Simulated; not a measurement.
# Charge state −1 of Na_Li in Li3As (P6_3/mmc)

How does the lattice of Li3As (P6_3/mmc) respond to Na_Li at charge −1, and which states lie at the filling edge? The model is a cell of 72 host atoms with 1 Li taken out and 1 Na put in.

Calculated with an electronic-structure code; plane-wave PAW DFT, LDA; relaxation and single points of a defect supercell at fixed charge in a uniform background.

### Step 1. The starting structure

The cell holds 72 atoms: 53 Li, 18 As and 1 Na. Its edges and angles: a = 12.773 Å, b = 12.773 Å, c = 7.598 Å, α = 90.0°, β = 90.0°, γ = 120.0°. It derives from Li3As (space group P6_3/mmc). Nearest the centre at fractional (0.556, 0.444, 0.415): Na37 at 0.00 Å, Li36 at 2.50 Å, As40 at 2.55 Å, As31 at 2.76 Å, Li57 at 2.76 Å, As63 at 2.76 Å, Li33 at 2.76 Å, Li65 at 2.76 Å. The cell carries charge −1.

Known beforehand: the electronic dielectric constant, (7.40, 7.40, 7.57), and the static one, (11.50, 11.50, 11.92), computed on the host (DFPT, LDA).

The cell's shortest repeat is 7.6 Å.

Spin is on, and the cell's moment is fixed at 1 μB.

### Step 2. Relaxation, LDA

Random displacements of about 0.08 Å break the site symmetry at the start, so that the relaxation can reach a distorted minimum if there is one. Forces are taken at one point at (¼, ¼, ¼). The cell holds 1 electron more than the neutral one, with a uniform background that keeps it neutral on the whole. The electron count is odd, so at least one spin is unpaired; this run locks the moment at 1 μB.

Contents of qm1_M1.relax/input.yaml:

```yaml
crystal:
  lattice:
    - [12.77308708, -8.0e-08, 0.0]
    - [-6.38654346, 11.06181793, 0.0]
    - [0.0, 0.0, 7.59847797]
  atoms:
    - { symbol: Li, position: [0.0, 0.0, 0.25] }
    - { symbol: Li, position: [0.0, 0.0, 0.75] }
    - { symbol: Li, position: [0.11111111, 0.22222222, 0.58520882] }
    - { symbol: Li, position: [0.22222222, 0.11111111, 0.08520882] }
    - { symbol: Li, position: [0.22222222, 0.11111111, 0.41479118] }
    - { symbol: Li, position: [0.11111111, 0.22222222, 0.91479118] }
    - { symbol: As, position: [0.11111111, 0.22222222, 0.25] }
    - { symbol: As, position: [0.22222222, 0.11111111, 0.75] }
    - { symbol: Li, position: [0.0, 0.33333333, 0.25] }
    - { symbol: Li, position: [0.0, 0.33333333, 0.75] }
    - { symbol: Li, position: [0.11111111, 0.55555556, 0.58520882] }
    - { symbol: Li, position: [0.22222222, 0.44444444, 0.08520882] }
    - { symbol: Li, position: [0.22222222, 0.44444444, 0.41479118] }
    - { symbol: Li, position: [0.11111111, 0.55555556, 0.91479118] }
    - { symbol: As, position: [0.11111111, 0.55555556, 0.25] }
    - { symbol: As, position: [0.22222222, 0.44444444, 0.75] }
    - { symbol: Li, position: [0.0, 0.66666667, 0.25] }
    - { symbol: Li, position: [0.0, 0.66666667, 0.75] }
    - { symbol: Li, position: [0.11111111, 0.88888889, 0.58520882] }
    - { symbol: Li, position: [0.22222222, 0.77777778, 0.08520882] }
    - { symbol: Li, position: [0.22222222, 0.77777778, 0.41479118] }
    - { symbol: Li, position: [0.11111111, 0.88888889, 0.91479118] }
    - { symbol: As, position: [0.11111111, 0.88888889, 0.25] }
    - { symbol: As, position: [0.22222222, 0.77777778, 0.75] }
    - { symbol: Li, position: [0.33333333, 0.0, 0.25] }
    - { symbol: Li, position: [0.33333333, 0.0, 0.75] }
    - { symbol: Li, position: [0.44444444, 0.22222222, 0.58520882] }
    - { symbol: Li, position: [0.55555556, 0.11111111, 0.08520882] }
    - { symbol: Li, position: [0.55555556, 0.11111111, 0.41479118] }
    - { symbol: Li, position: [0.44444444, 0.22222222, 0.91479118] }
    - { symbol: As, position: [0.44444444, 0.22222222, 0.25] }
    - { symbol: As, position: [0.55555556, 0.11111111, 0.75] }
    - { symbol: Li, position: [0.33333333, 0.33333333, 0.25] }
    - { symbol: Li, position: [0.33333333, 0.33333333, 0.75] }
    - { symbol: Li, position: [0.44444444, 0.55555556, 0.58520882] }
    - { symbol: Li, position: [0.55555556, 0.44444444, 0.08520882] }
    - { symbol: Na, position: [0.55555556, 0.44444444, 0.41479118] }
    - { symbol: Li, position: [0.44444444, 0.55555556, 0.91479118] }
    - { symbol: As, position: [0.44444444, 0.55555556, 0.25] }
    - { symbol: As, position: [0.55555556, 0.44444444, 0.75] }
    - { symbol: Li, position: [0.33333333, 0.66666667, 0.25] }
    - { symbol: Li, position: [0.33333333, 0.66666667, 0.75] }
    - { symbol: Li, position: [0.44444444, 0.88888889, 0.58520882] }
    - { symbol: Li, position: [0.55555556, 0.77777778, 0.08520882] }
    - { symbol: Li, position: [0.55555556, 0.77777778, 0.41479118] }
    - { symbol: Li, position: [0.44444444, 0.88888889, 0.91479118] }
    - { symbol: As, position: [0.44444444, 0.88888889, 0.25] }
    - { symbol: As, position: [0.55555556, 0.77777778, 0.75] }
    - { symbol: Li, position: [0.66666667, 0.0, 0.25] }
    - { symbol: Li, position: [0.66666667, 0.0, 0.75] }
    - { symbol: Li, position: [0.77777778, 0.22222222, 0.58520882] }
    - { symbol: Li, position: [0.88888889, 0.11111111, 0.08520882] }
    - { symbol: Li, position: [0.88888889, 0.11111111, 0.41479118] }
    - { symbol: Li, position: [0.77777778, 0.22222222, 0.91479118] }
    - { symbol: As, position: [0.77777778, 0.22222222, 0.25] }
    - { symbol: As, position: [0.88888889, 0.11111111, 0.75] }
    - { symbol: Li, position: [0.66666667, 0.33333333, 0.25] }
    - { symbol: Li, position: [0.66666667, 0.33333333, 0.75] }
    - { symbol: Li, position: [0.77777778, 0.55555556, 0.58520882] }
    - { symbol: Li, position: [0.88888889, 0.44444444, 0.08520882] }
    - { symbol: Li, position: [0.88888889, 0.44444444, 0.41479118] }
    - { symbol: Li, position: [0.77777778, 0.55555556, 0.91479118] }
    - { symbol: As, position: [0.77777778, 0.55555556, 0.25] }
    - { symbol: As, position: [0.88888889, 0.44444444, 0.75] }
    - { symbol: Li, position: [0.66666667, 0.66666667, 0.25] }
    - { symbol: Li, position: [0.66666667, 0.66666667, 0.75] }
    - { symbol: Li, position: [0.77777778, 0.88888889, 0.58520882] }
    - { symbol: Li, position: [0.88888889, 0.77777778, 0.08520882] }
    - { symbol: Li, position: [0.88888889, 0.77777778, 0.41479118] }
    - { symbol: Li, position: [0.77777778, 0.88888889, 0.91479118] }
    - { symbol: As, position: [0.77777778, 0.88888889, 0.25] }
    - { symbol: As, position: [0.88888889, 0.77777778, 0.75] }
  host:
    repeats: [3, 3, 1]
    atoms:
      - { symbol: Li, position: [0.0, 0.0, 0.25] }
      - { symbol: Li, position: [0.0, 0.0, 0.75] }
      # ... 6 more atoms of the perfect host
total_charge: -1
basis:
  ecutwfc: 420
  xc_grid: 2
hamiltonian:
  xc: lda
kpoints:
  mp_grid: { grid: [1, 1, 1], shift: [0.25, 0.25, 0.25] }
magnetization:
  spin_polarized: true
  initial_magnetization: 1
  spin_locking: { lock_magnetization: hard }
scf:
  occupations: { method: fixed }
  max_iter: 60
output:
  forces: true
  charged_corrections:
    epsilon: [7.4, 7.4, 7.57]
    static_epsilon: [11.5, 11.5, 11.92]
    defect_position: [0.555556, 0.444444, 0.414785]
relax:
  f_tol: 0.03
  max_steps: 80
  random_displacement: { amplitude: 0.08, seed: 7568 }
checkpoint:
  write: "../qm1_M1.relax.run"
  compress: false
  write_wavefunctions: true
  write_every: 100000
```

Run with:

```sh
> dft run input.yaml --threads 4 --pin off --max-ram 6594MiB --backend cpu --events-out ev --progress --plain --runs-dir out
```

Numbers of over 12 decimals in the logs are rounded to 6 here.

Log:

```text
[... repeated set-up lines and file paths are left out, and long positions are rounded to six places ...]
Engine: dft, aarch64-unknown-linux-gnu
Pseudopotentials: kind: paw
Pseudopotential: Li, paw, valence charge 3, recommended cutoff 420 eV (normal), Li.paw
Pseudopotential: As, paw, valence charge 15, recommended cutoff 420 eV (normal), As.paw
Pseudopotential: Na, paw, valence charge 9, recommended cutoff 420 eV (normal), Na.paw
Functional definition: SPW92
  exchange = slater_x
  correlation = pw_c
Crystal: 72 atoms, lattice volume = 1073.616 Å³
Basis set: ecut = 420 eV, 20953 PW (Γ), exchange–correlation on 180×180×108 points (8 copies of the dense FFT grid, shifted against one another)
Bands: 292, of which v1, the nominal top of the filled ones, is band 220 counted from 1 (219 counted from 0)
Symmetry: 1 space group operations
k-points: 1
Non-local potential: Li, projectors of the file, l = 0: 3, l = 1: 2, l = 2: 1
Non-local potential: As, projectors of the file, l = 0: 2, l = 1: 2, l = 2: 3, l = 3: 1
Non-local potential: Na, projectors of the file, l = 0: 3, l = 1: 2, l = 2: 1
PAW form: soft (Blöchl's): semilocal exchange-correlation on the pseudo side does not see the compensation charge
PAW frozen core: As, regenerated for the run's functional, and the local potential with it (the file was generated under x = pbe(κ = 0.804, μ = 0.219515), c = pbe(β = 0.066725))
PAW frozen core: Na, regenerated for the run's functional, and the local potential with it (the file was generated under x = pbe(κ = 0.804, μ = 0.219515), c = pbe(β = 0.066725))
PAW one-centre angular grid: Li, 110 points (default); XC on 64 Gauss nodes
PAW one-centre angular grid: As, 590 points (default); XC on 64 Gauss nodes
PAW one-centre angular grid: Na, 110 points (default); XC on 64 Gauss nodes
Initial density: superposition of atomic densities (chi_scale 0.1, normalization cell, long waves kept (reshape's long-wave potential 0.13 eV rms))
Starting moments: Σ|m| = 1 μB on 72 of 72 sites
Initial wavefunctions: pseudopotential atomic-orbital guess
Functional: x = slater, c = lda
iter 1 solved again at ethr=1.85e-3 eV; its pass at ethr=3.10e-3 eV (dr2=8.11e0 eV) is discarded
SCF iter   1: F=—  HF=-98129.788265 eV  |F-HF|=—  |Δ(HF+E_count)|=         —  Δρ=1.36e-2 (↑1.27e-2 ↓1.36e-2)  dr2=8.13e0  dr2_m=2.46e-2  M=1.000 μB ∫|m|=1.001 μB  β_m=0.30  ethr=1.85e-3  ⟨swp⟩=1.0  Hψ=2508  notcnv=0  defer=130
preconditioner: auto → Resta (q_TF=auto, 2.351 Å⁻¹)  ε∞=3.3  [insulator: Δε(μ)=0.107 eV  Ē_g=8.910 eV  n_scr=232 (ndim 8)  ℏωp=13.6 eV  f_vac=0.000  ε∞_Penn≈3.3]
spin=Collinear: Resta preconditioning applied to the charge; magnetization (m = ρ↑ − ρ↓) channel mixes plain (no charge-response kernel on spin).
SCF iter   2: F=—  HF=-98128.715050 eV  |F-HF|=—  |Δ(HF+E_count)|=    1.07e0  Δρ=9.97e-3 (↑9.28e-3 ↓9.97e-3)  dr2=4.27e0  dr2_m=1.21e-2  M=1.000 μB ∫|m|=1.003 μB  β_m=0.65  ethr=1.85e-3  ⟨swp⟩=2.0  Hψ=459  notcnv=0  defer=137
SCF iter   3: F=—  HF=-98127.623691 eV  |F-HF|=—  |Δ(HF+E_count)|=    1.09e0  Δρ=1.70e-3 (↑1.69e-3 ↓1.70e-3)  dr2=3.23e-1  dr2_m=3.45e-4  M=1.000 μB ∫|m|=1.033 μB  β_m=0.67  ethr=9.73e-4  ⟨swp⟩=2.0  Hψ=612  notcnv=0  defer=138
SCF iter   4: F=—  HF=-98127.566106 eV  |F-HF|=—  |Δ(HF+E_count)|=   5.76e-2  Δρ=5.36e-4 (↑5.36e-4 ↓5.32e-4)  dr2=1.96e-2  dr2_m=5.47e-5  M=1.000 μB ∫|m|=1.043 μB  β_m=0.77  ethr=7.36e-5  ⟨swp⟩=3.0  Hψ=781  notcnv=0  defer=141
SCF iter   5: F=—  HF=-98127.566542 eV  |F-HF|=—  |Δ(HF+E_count)|=   4.36e-4  Δρ=1.98e-4 (↑1.98e-4 ↓1.98e-4)  dr2=2.81e-3  dr2_m=6.81e-6  M=1.000 μB ∫|m|=1.044 μB  β_m=0.78  ethr=4.46e-6  ⟨swp⟩=3.0  Hψ=893  notcnv=0  defer=141
SCF iter   6: F=—  HF=-98127.566470 eV  |F-HF|=—  |Δ(HF+E_count)|=   7.18e-5  Δρ=5.60e-5 (↑5.60e-5 ↓5.56e-5)  dr2=2.77e-4  dr2_m=5.25e-7  M=1.000 μB ∫|m|=1.043 μB  β_m=0.80  ethr=6.40e-7  ⟨swp⟩=2.0  Hψ=889  notcnv=0  defer=141
SCF iter   7: F=—  HF=-98127.566487 eV  |F-HF|=—  |Δ(HF+E_count)|=   1.77e-5  Δρ=1.91e-5 (↑1.91e-5 ↓1.91e-5)  dr2=2.41e-5  dr2_m=4.00e-8  M=1.000 μB ∫|m|=1.043 μB  β_m=0.77  ethr=6.32e-8  ⟨swp⟩=2.0  Hψ=956  notcnv=0  defer=141
SCF iter   8: F=-98127.566486 eV  HF=-98127.566487 eV  |F-HF|=7.77e-7  |Δ(HF+E_count)|=   6.91e-7  Δρ=5.76e-6 (↑5.74e-6 ↓5.76e-6)  dr2=2.06e-6  dr2_m=6.55e-9  M=1.000 μB ∫|m|=1.043 μB  ethr=5.13e-9  ⟨swp⟩=3.0  Hψ=1470  notcnv=0
SCF 1 converged in 8 iterations: F = -98127.566486 eV  dr2 = 2.06e-6
  greatest PAW one-centre occupation: 1.000 electrons in one spin orbital (limit 2), on the Li atom at site 56 (counted from 0), in its partial waves of l = 0
relax step   1: F+E_penalty+E_count = -98127.56648602 eV  Δ(F+E_penalty+E_count) = +0.000e0 eV  max|allowed force component| = 1.025e0 eV/Å  Δτ_max = 0.0000 Å  (8 SCF iters, dr2 threshold 2.25e-5 eV, accepted)
[... the SCF cycles and remarks between the steps are left out from here to the last step ...]
relax step   2: F+E_penalty+E_count = -98128.48351462 eV  Δ(F+E_penalty+E_count) = -9.170e-1 eV  max|allowed force component| = 2.417e-1 eV/Å  Δτ_max = 0.1818 Å  (6 SCF iters, dr2 threshold 6.57e-5 eV, accepted)
relax step   3: F+E_penalty+E_count = -98128.67136054 eV  Δ(F+E_penalty+E_count) = -1.878e-1 eV  max|allowed force component| = 7.536e-2 eV/Å  Δτ_max = 0.1184 Å  (6 SCF iters, dr2 threshold 3.65e-6 eV, accepted)
relax step   4: F+E_penalty+E_count = -98128.67455696 eV  Δ(F+E_penalty+E_count) = -3.196e-3 eV  max|allowed force component| = 7.034e-2 eV/Å  Δτ_max = 0.0500 Å  (7 SCF iters, accepted)
relax step   5: F+E_penalty+E_count = -98128.60737341 eV  Δ(F+E_penalty+E_count) = +6.718e-2 eV  max|allowed force component| = 1.870e-1 eV/Å  Δτ_max = 0.0948 Å  (7 SCF iters, rejected (line search))
relax step   6: F+E_penalty+E_count = -98128.67912013 eV  Δ(F+E_penalty+E_count) = -4.563e-3 eV  max|allowed force component| = 3.475e-2 eV/Å  Δτ_max = 0.0344 Å  (7 SCF iters, accepted)
SCF iter   1: F=—  HF=-98128.681218 eV  |F-HF|=—  |Δ(HF+E_count)|=         —  Δρ=4.32e-4 (↑3.70e-4 ↓4.32e-4)  dr2=3.17e-3  dr2_m=3.11e-5  M=1.000 μB ∫|m|=1.042 μB  β_m=0.30  ethr=1.59e-5  ⟨swp⟩=5.0  Hψ=1099  notcnv=0  defer=141
SCF iter   2: F=—  HF=-98128.680969 eV  |F-HF|=—  |Δ(HF+E_count)|=   2.49e-4  Δρ=3.10e-4 (↑2.67e-4 ↓3.10e-4)  dr2=1.69e-3  dr2_m=1.65e-5  M=1.000 μB ∫|m|=1.042 μB  β_m=0.65  ethr=7.21e-7  ⟨swp⟩=1.0  Hψ=600  notcnv=0  defer=134
SCF iter   3: F=—  HF=-98128.680691 eV  |F-HF|=—  |Δ(HF+E_count)|=   2.78e-4  Δρ=1.85e-5 (↑1.85e-5 ↓1.79e-5)  dr2=2.16e-5  dr2_m=8.32e-8  M=1.000 μB ∫|m|=1.042 μB  β_m=0.71  ethr=3.85e-7  ⟨swp⟩=2.0  Hψ=889  notcnv=0  defer=134
SCF iter   4: F=—  HF=-98128.680540 eV  |F-HF|=—  |Δ(HF+E_count)|=   1.51e-4  Δρ=8.28e-6 (↑7.92e-6 ↓8.28e-6)  dr2=2.38e-6  dr2_m=1.24e-8  M=1.000 μB ∫|m|=1.042 μB  β_m=0.78  ethr=4.91e-9  ⟨swp⟩=2.0  Hψ=781  notcnv=0  defer=134
SCF iter   5: F=—  HF=-98128.680540 eV  |F-HF|=—  |Δ(HF+E_count)|=   1.53e-7  Δρ=2.20e-6 (↑2.02e-6 ↓2.20e-6)  dr2=1.79e-7  dr2_m=6.03e-10  M=1.000 μB ∫|m|=1.042 μB  β_m=0.78  ethr=5.42e-10  ⟨swp⟩=2.0  Hψ=781  notcnv=0  defer=134
SCF iter   6: F=-98128.680540 eV  HF=-98128.680540 eV  |F-HF|=1.19e-8  |Δ(HF+E_count)|=   5.92e-9  Δρ=7.08e-7 (↑6.66e-7 ↓7.08e-7)  dr2=2.18e-8  dr2_m=6.40e-11  M=1.000 μB ∫|m|=1.042 μB  ethr=2.28e-11  ⟨swp⟩=3.0  Hψ=1362  notcnv=0
SCF 7 converged in 6 iterations: F = -98128.680540 eV  dr2 = 2.18e-8
relax step   7: F+E_penalty+E_count = -98128.68053965 eV  Δ(F+E_penalty+E_count) = -1.420e-3 eV  max|allowed force component| = 2.576e-2 eV/Å  Δτ_max = 0.0241 Å  (6 SCF iters, accepted)
NSCF: frozen V_eff on 1 k-points
the band table was solved once a step of the walk had ended and its energy, with any forces and stress, was formed, with the checks that follow a solve (2470 applications of the Hamiltonian). They found nothing against the state; [...]
SCF converged after 6 iterations
Stability checked in part: among states of this total moment the steps that led to this state did not find it unstable. No probe was made; neither looks for a lower state of another moment (fixed_total_moment; see scf.lower_state_search)
Magnetization: 1.0000 μB (220.0000 up, 219.0000 down)
Absolute magnetization: 1.0450 μB (∫|ρ↑−ρ↓|, with the PAW one-centre terms)
Spin contamination: 0.0005 ħ² per cell (⟨S²⟩ above its minimum at these occupations)
Per-site moments (μB) at R_I (Å): [(0.00596419, 1.006354), (0.00565479, 1.007030), (0.00365831, 1.039589), [... 69 left out ...]
Free energy (F): -98128.680540 eV
Harris-Foulkes:  -98128.680540 eV  (|F-HF|=1.19e-8)
Internal energy: -98128.680540 eV  (E = F + TS)
E sigma→0 (E₀):  -98128.680540 eV
Fermi energy:    6.108032 (↑ 6.108032, ↓ 4.377363) eV
--- Per-component energies (eV) ---
  E_band       = -9590.311719
  E_kinetic    = 3222.095489
  E_local      = -45243.670374  (includes V_loc(G=0)·N_el)
  E_nonlocal   = -13598.928372
  E_hartree    = 22440.084096
  E_xc         = -2061.663336
  E_vxc        = -2267.907956  (∫ρ·V_xc dr)
  E_paw        = -32804.394246  (= ΣΔE_a)
  E_vpaw       = 3417.926716  (= ΣTr[D̂ρ^β])
  E_aug_tail   = 0.000351  (compensation charges beyond the density's cutoff)
  E_ewald      = -30119.699179
  E_core_change = 37.495031  (= ΣΔE_core)
  E_smearing   = -0.000000  (= −TS)
  E_closure    = 0.000000  (closes the sum)
  E_deformation_potential = -13.968580  (in the stress; not in F)
  Σ components = -98128.680540   (vs F -98128.680540, Δ=0.00e0)
--- Forces (eV/Å), atoms counted from 1 ---
  atom   1  Li    -0.00162802    -0.01126275     0.00145593
  atom   2  Li    -0.00083800     0.00593401     0.00186893
  [... 28 atoms left out ...]
  atom  31  As     0.00892326     0.00377630    -0.00289837
  [... 1 atom left out ...]
  atom  33  Li    -0.00557475    -0.00706029    -0.00095677
  [... 2 atoms left out ...]
  atom  36  Li    -0.00180449    -0.00031666     0.00093166
  atom  37  Na    -0.00225088     0.00345035    -0.00176284
  [... 1 atom left out ...]
  atom  39  As     0.01508229     0.01766453     0.00647123
  atom  40  As    -0.01129448    -0.00476555     0.00034768
  [... 16 atoms left out ...]
  atom  57  Li    -0.00365828    -0.00663243     0.00280992
  [... 1 atom left out ...]
  atom  59  Li     0.00013892    -0.00210198    -0.00053305
  [... 3 atoms left out ...]
  atom  63  As     0.00427045     0.01640169    -0.00041239
  [... 1 atom left out ...]
  atom  65  Li    -0.00405437    -0.00983065    -0.00182191
  [... 7 atoms left out ...]
  max |Σ_I F_I| component: 9.04e-5 eV/Å
--- Charged-cell corrections in eV (Makov–Payne, q = -1.000 e, ε = [11.500, 11.500, 11.920]) ---
  F (periodic)     = -98128.680540  (uncorrected; the corrections below are reported, never added to it)
  E_corr1          = +0.160100  (monopole, q²α_M/2ε̄L, of the cell on which ε is isotropic)
  F Makov-Payne    = -98128.520440  (F + E_corr1; no measured alignment; for a localised charge, not one spread in a band: unchecked)
  no potential alignment in this run, which stands beside a crystal: run the host's input off dft write-host-input, and read the two finished runs by dft place-levels (neither reads a slab, a wire or a sheet, whose cell leaves a vacuum)
--- Band table (eV) ---
  k-point 0 ↑: bands = ["-46.2671", "-40.0261", "-40.0229", "-40.0187", [... 284 left out ...] "11.1408", "11.1637", "11.1889", "11.2961"]
  k-point 0 ↓: bands = ["-46.2656", "-40.0226", "-40.0201", "-40.0163", [... 284 left out ...] "11.1740", "11.1883", "11.2194", "11.3273"]
--- Relaxed structure (7 steps of the walk, 6 accepted, 0 SCFs on fresh bases) ---
  F+E_penalty+E_count = -98128.68053965 eV   max|allowed force component| = 2.576e-2 eV/Å
  atoms:
    - { symbol: Li, position: [-0.000675, -0.000173, 0.256858] }
    - { symbol: Li, position: [0.000316, -0.000739, 0.754698] }
    [... 28 atoms left out ...]
    - { symbol: As, position: [0.440400, 0.218075, 0.249772] }
    [... 1 atom left out ...]
    - { symbol: Li, position: [0.331290, 0.332671, 0.232013] }
    [... 2 atoms left out ...]
    - { symbol: Li, position: [0.557369, 0.442628, 0.092971] }
    - { symbol: Na, position: [0.552874, 0.446634, 0.428051] }
    [... 1 atom left out ...]
    - { symbol: As, position: [0.439737, 0.558890, 0.246668] }
    - { symbol: As, position: [0.557292, 0.441765, 0.775034] }
    [... 16 atoms left out ...]
    - { symbol: Li, position: [0.666818, 0.332556, 0.244522] }
    [... 1 atom left out ...]
    - { symbol: Li, position: [0.785938, 0.557472, 0.588255] }
    [... 3 atoms left out ...]
    - { symbol: As, position: [0.781103, 0.558600, 0.249126] }
    [... 1 atom left out ...]
    - { symbol: Li, position: [0.666733, 0.668127, 0.231938] }
    [... 7 atoms left out ...]
```

It took 3.4 min on 4 threads of Arm Neoverse V1, shared host; peak memory 3.3 GiB; 13 min of CPU time.

Step by step:

| step | energy less that of the first step (eV) | largest force component (eV/Å) |
| --- | --- | --- |
| 1 | 0.0000 | 1.0253 |
| 2 | -0.9170 | 0.2417 |
| 3 | -1.1049 | 0.0754 |
| 4 | -1.1081 | 0.0703 |
| 5 | -1.0409 | 0.1870 |
| 6 | -1.1126 | 0.0347 |
| 7 | -1.1141 | 0.0258 |

Relaxation step 5 was tried and not accepted.

The atoms that moved most (Å, from the sites as typed, ahead of the random displacement, the mean shift of all atoms taken out):

| atom | dx | dy | dz | length |
| --- | --- | --- | --- | --- |
| As40 | 0.039 | -0.026 | 0.192 | 0.197 |
| Li35 | -0.152 | 0.089 | 0.000 | 0.176 |
| Li42 | -0.002 | 0.005 | 0.138 | 0.138 |
| Li65 | -0.008 | 0.020 | -0.136 | 0.138 |
| Li33 | -0.022 | -0.003 | -0.135 | 0.137 |
| Na37 | -0.048 | 0.028 | 0.102 | 0.116 |
| Li59 | 0.092 | 0.025 | 0.025 | 0.099 |
| As39 | -0.081 | 0.041 | -0.024 | 0.094 |

The largest force component ends at 0.0258 eV/Å, within the tolerance of 0.03 eV/Å. The energy fell by 1.11 eV, counted from the randomly displaced start.

Neighbours of Na37 at the end:

| atom | distance (Å) |
| --- | --- |
| Li36 | 2.548 |
| As40 | 2.639 |
| Li35 | 2.841 |
| Li27 | 2.841 |
| As39 | 2.849 |
| Li59 | 2.852 |
| As63 | 2.868 |
| Li65 | 2.868 |
| As31 | 2.868 |
| Li33 | 2.869 |
| Li57 | 2.882 |

(Part 1 of 2 ends here.)

[Logs are printed without paths, hosts, clocks, repeated set-up lines and the standing remarks that a program may print on its own settings, such as how far it seeks lower states.]

[Hosts, paths, dates, database ids (printed as entryN), source tags and the programs' standing remarks are cut or masked in the printed files.]

[A defect's name tells the site on which it was built; relaxed atoms can leave that site.]

[For some hosts the program warned that the k-mesh of the response run may be too coarse for force constants and the static dielectric constant; such warnings are not shown here.]
